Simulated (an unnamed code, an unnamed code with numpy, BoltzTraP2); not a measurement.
# WS2 (Tungstenite): electron mobility, acoustic against temperature, fitted and tested on a withheld row

The database entry behind the starting cell differs from later determinations by our own check (an axis about 1.4 % long against later determinations), so it need not match the best structure at ambient conditions.

System: WS2 (Tungstenite), 2 W and 4 S in the cell, space group P6_3/mmc. Cell as run: a = 3.180, b = 3.180, c = 12.500 Å, angles 90.0, 90.0, 120.0°, 6 atoms. From the study “WS2 (Tungstenite): polar coupling, polarons and model mobilities”.

Method: DFT PBEsol, scalar-relativistic, plane waves, PAW (unnamed code). Settings shared by all rows: cutoff 420 eV. Two models stand side by side: the polaron model dresses the carrier and counts polar modes alone, while the relaxation-time model keeps the bare mass and adds acoustic and impurity scattering, so their mobilities need not agree. Hellwarth's formula also reads low where kT is well under the phonon energy, by about 3kT/2ħω. These are closed-form models on parabolic, isotropic bands, good for trends. They leave out intervalley, optical deformation and piezoelectric scattering, so where polar coupling is weak the mobilities can be several times too high, for holes up to ten times.

Models at n = N_ionised = 1e16 cm^-3; no intervalley or optical deformation scattering.

The table, with one value held back:

```tsv
temperature (K)	electron mobility, acoustic (cm²/Vs)
100	15400
150	8360
200	?
300	2960
400	1920
500	1370
700	830
```

Q: Choose a law, fit it, and give the withheld electron mobility, acoustic (temperature = 200 K).

**Law.** Phonon-limited mobilities often follow a power of the temperature over a limited range, a straight line of ln μ against ln T. Only rows from 200 K up are used. In symbols, ln μ = c0 + c1 ln T, with electron mobility, acoustic in cm²/Vs.

**Fit.** Least squares on 4 rows: the means are 6.11525 for ln T and 7.37425 for ln μ; the sums about the means are Sxx = 0.384441 and Sxy = -0.577154. So c1 = Sxy/Sxx = -1.5013 and c0 = 7.37425 − c1 × 6.11525 = 16.555.

```tsv
temperature (K)	ln T	ln μ	computed	fit	computed − fit
300	5.7038	7.9929	2960	2956.9	3.1
400	5.9915	7.5601	1920	1919.8	0.2
500	6.2146	7.2226	1370	1373.4	-3.4
700	6.5511	6.7214	830	828.7	1.3
```

The exponent is c1 = -1.5, so μ goes as T^-1.5 over this range. This recovers the T^(−3/2) law that the deformation-potential formula has built in.

**Prediction.** At temperature = 200 K, ln T = 5.2983, the fit gives ln μ = 8.6007, so the law predicts 5435.3 cm²/Vs. The computed value is 5430 cm²/Vs, 5.3 below the prediction (0.1 % of it). The row lies beyond the fitted rows, so this is an extrapolation.

Wall times in the study that this comes from, which may hold more runs than are used here (PBEsol, WS2, 6 atoms), all on 4 threads of AMD EPYC 9R45 (Zen 5), shared host:

| program | run | k-mesh | cutoff | dense mesh | runs | wall time |
| --- | --- | --- | --- | --- | --- | --- |
| unnamed code | SCF | 6×6×2 | 420 eV | – | 1 | 5.8 s |
| unnamed code | relaxation of atoms | 12×12×4 | 420 eV | – | 1 | 3.8 s |
| unnamed code | SCF, dense-mesh levels and bands, from a saved state | 12×12×4 | 420 eV | 18×18×4 | 1 | 3.1 s |
| unnamed code | SCF and states at listed k-points, from a saved state | 12×12×4 | 420 eV | – | 3 | 1.4 to 3.5 s each |
| BoltzTraP2 | BoltzTraP2 interpolation and integration | – | – | 18×18×4 | 1 | 3.5 s |
| unnamed code | relaxation of atoms and states at listed k-points | 9×9×2 | 420 eV | – | 6 | 2.3 to 4.1 s each |
| unnamed code | SCF | 9×9×2 | 420 eV | – | 1 | 0.65 s |
| unnamed code | relaxation of atoms | 9×9×2 | 420 eV | – | 1 | 2.8 s |
| unnamed code | DFPT phonons | 12×12×4 | 420 eV | – | 1 | 75 s |

Each time is that of one step. Some steps read the files of earlier runs, which need not all be listed here.

[Launcher and loader lines and one remark on files are left out of these logs.]

[Logs are printed without paths, hosts, clocks, repeated set-up lines and the standing remarks that a program may print on its own settings, such as how far it seeks lower states.]

[Hosts, paths, dates, database ids (printed as entryN), source tags and the programs' standing remarks are cut or masked in the printed files.]
